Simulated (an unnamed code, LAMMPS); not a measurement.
# Which site? S in place of O in 48Ga2O3-52ZnO (mol %) with crystalline order left by the classical run (93 atoms): runs compared

At which site of 48Ga2O3-52ZnO (mol %) with crystalline order left by the classical run (93 atoms) does S in place of O cost least, and what about the site decides it?

Computed with the unnamed code: Kohn-Sham DFT, RPBE, PAW (set soft_2), plane waves.

### 1. The cell as built

The cell holds 93 atoms: 26 Ga, 14 Zn and 53 O. Its edges and angles: a = 10.019 Å, b = 10.019 Å, c = 10.019 Å, α = 90.0°, β = 90.0°, γ = 90.0°. 93 atoms (26 Fe, 14 Zn, 53 O) placed at random at 4.69 g/cm³, melted at 5000 K for 10 ps at fixed volume with the Morse and Coulomb pair potential with partial charges (Pedone, Malavasi, Menziani, Cormack and Segre, J. Phys. Chem. B 110, 11780 (2006)). Quenched from 5000 K to 300 K at 20 K/ps and fixed volume, held 10 ps at zero pressure, then minimised at fixed cell. Then Fe was replaced by Ga and the cell scaled by 1.005 (the potential has no terms for the new elements, so the cell is a start for a DFT relaxation).

What the set-up can't give: The quench rate of 20 K/ps is orders of magnitude faster than experiment, which tends to freeze in extra defects. The starting topology of bonds comes from the classical model, and needn't be the one that DFT or experiment would give. Only the Γ point is sampled, in a cell whose shortest periodic width is 10 Å.

### 2. The reference run

The reference is a single point at the end of the relaxation.

Every defect cell starts from the geometry of this run and is relaxed in the fixed cell.

Its input, with most atom lines left out:

```yaml
crystal:
  lattice:
    - [10.01908, 0.0, 0.0]
    - [0.0, 10.01908, 0.0]
    - [0.0, 0.0, 10.01908]
  atoms:
    - { symbol: Ga, position: [0.46924, 0.21929, 0.95887] }
    - { symbol: Ga, position: [0.43129, 0.40531, 0.7206] }
    - { symbol: Ga, position: [0.64094, 0.05454, 0.40084] }
    - { symbol: Ga, position: [0.88332, 0.77929, 0.51884] }
    - { symbol: Ga, position: [0.1284, 0.98102, 0.52991] }
    - { symbol: Ga, position: [0.39528, 0.86382, 0.43908] }
    - { symbol: Ga, position: [0.17972, 0.0476, 0.10896] }
    [... atom lines 8 to 93 left out ...]
kpoints:
  mp_grid: { grid: [1, 1, 1] }
hamiltonian:
  xc: rpbe
scf:
  occupations: { method: fixed }
output:
  forces: true
  stress: true
  populations: true
  dos:
    method: { smearing: { sigma: 0.1 } }
    de: 0.1
    projected: { site_lists: { Ga: [Ga], O: [O], Zn: [Zn] } }
  eigenvalues: true
  write_density: true
  write_potential: true
  volumetric_format: npy
  elf: true
```

| Item | Value |
| --- | --- |
| free energy per atom | -1884.1248 eV/atom |
| r.m.s. force component | 0.01202 eV/Å |
| pressure | 11.59 GPa |

Filled and empty levels are parted by 1.39 eV (at Γ alone); a semilocal functional tends to put such gaps too low. In a disordered cell it changes from sample to sample, and tail or defect levels can set it.

### 3. The runs

Each row is one run, on 4 threads of Intel Xeon 6975P-C (Granite Rapids), shared host. The free energy is the program's total, comparable only between runs with the same functional, potentials and atoms.

```tsv
run	atoms	outcome	ionic steps, all passes	free energy (eV)	time	host memory (GiB)
Single point at the start	93	converged	-	-175220.061	9.8 s	1.7
Relaxation	93	converged	12	-175223.608	74 s	1.7
Single point at the relaxed geometry	93	converged	-	-175223.608	12 s	1.7
S on a site of O, site O89	93	converged	7	-175558.671	1.8 min	2.9
S on a site of O, site O64	93	converged	7	-175558.153	2 min	2.9
S on a site of O, site O44	93	converged	15	-175558.122	4.2 min	2.9
S on a site of O, site O74	93	converged	8	-175559.165	2 min	2.9
S on a site of O, site O72	93	converged	7	-175559.338	2 min	2.9
S on a site of O, site O91	93	converged	13	-175558.774	3.5 min	2.9
```

In some runs the program notes that starting moments were not kept.

Local excerpt of 10 atoms (numbers count through the whole input) about site O72, the cheapest one, after relaxation; x, y, z are measured from there.

```tsv
atom	x	y	z	distance (Å)	bonds
S72	-0.09	-0.02	0.10	0.14	4
Zn29	0.81	-1.95	-0.38	2.15	5
Ga4	0.90	1.40	1.61	2.31	6
Ga23	-0.46	0.60	-2.19	2.32	5
Zn36	-2.27	-0.58	0.16	2.35	5
O41	1.29	-0.21	-2.58	2.89	4
O61	-0.51	2.64	1.24	2.96	3
O52	-2.08	-0.37	-2.10	2.98	4
O85	2.17	2.07	0.22	3.01	4
O49	0.38	2.27	-2.02	3.06	4
```

The column of bonds counts only the pairs O-Ga within 2.50 Å, O-Zn within 2.50 Å, Ga-S within 2.83 Å, Zn-S within 2.68 Å; other neighbours, such as metal atoms beside each other in a compound, aren't counted, and periodic images can show an atom twice.

### 4. The sites compared

All these cells hold the same atoms, so their energies can be compared with no chemical potential.

```tsv
site	neighbours	mean distance (Å)	atoms within 6 Å	energy over the best site (eV)	before relaxation (eV)	gain on relaxing (eV)
O72	Zn2Ga2	1.99	88	0.00	0.19	3.21
O74	Ga3	1.98	81	0.17	0.00	2.84
O91	ZnGa2	1.90	82	0.56	1.80	4.26
O89	Ga3	2.00	84	0.67	0.11	2.46
O64	Ga5	2.12	86	1.19	0.23	2.06
O44	ZnGa3	2.00	82	1.22	1.45	3.25
```

Neighbours are those of the relaxed host within 2.38 Å (O-Ga), 2.50 Å (O-Zn); other pairs aren't counted.

### 5. What came out

The cheapest site is O72 (4 neighbours, Zn2Ga2); the dearest, O44 (4 neighbours, ZnGa3), costs 1.2 eV more. By coordination the energies over the best site are 0.17 to 0.67 eV with 3 neighbours, 0.00 to 1.22 eV with 4 neighbours and 1.19 eV with 5 neighbours. Relaxation changes the order: the best site before relaxing was O74.

**Limits.** Defects are neutral and interact with their images. The reference ran with fixed occupations, but 6 of the 6 defect cells with fermi-dirac smearing of 0.025 eV, spin polarised. In a disordered cell the relaxation can also rearrange atoms far from the site. In the spin-polarised runs the search for a state of lower energy was switched off. Only 6 of the 53 O sites were tried; unless symmetry makes the others alike to these, a cheaper one may exist. The pressure of 12 GPa says that the cell would expand at this level of theory.

The DFT runs together took 17 min of wall time.

[Logs are printed without paths, hosts, clocks, repeated set-up lines and the standing remarks that a program may print on its own settings, such as how far it seeks lower states.]

[Hosts, paths, dates, database ids (printed as entryN), source tags and the programs' standing remarks are cut or masked in the printed files.]
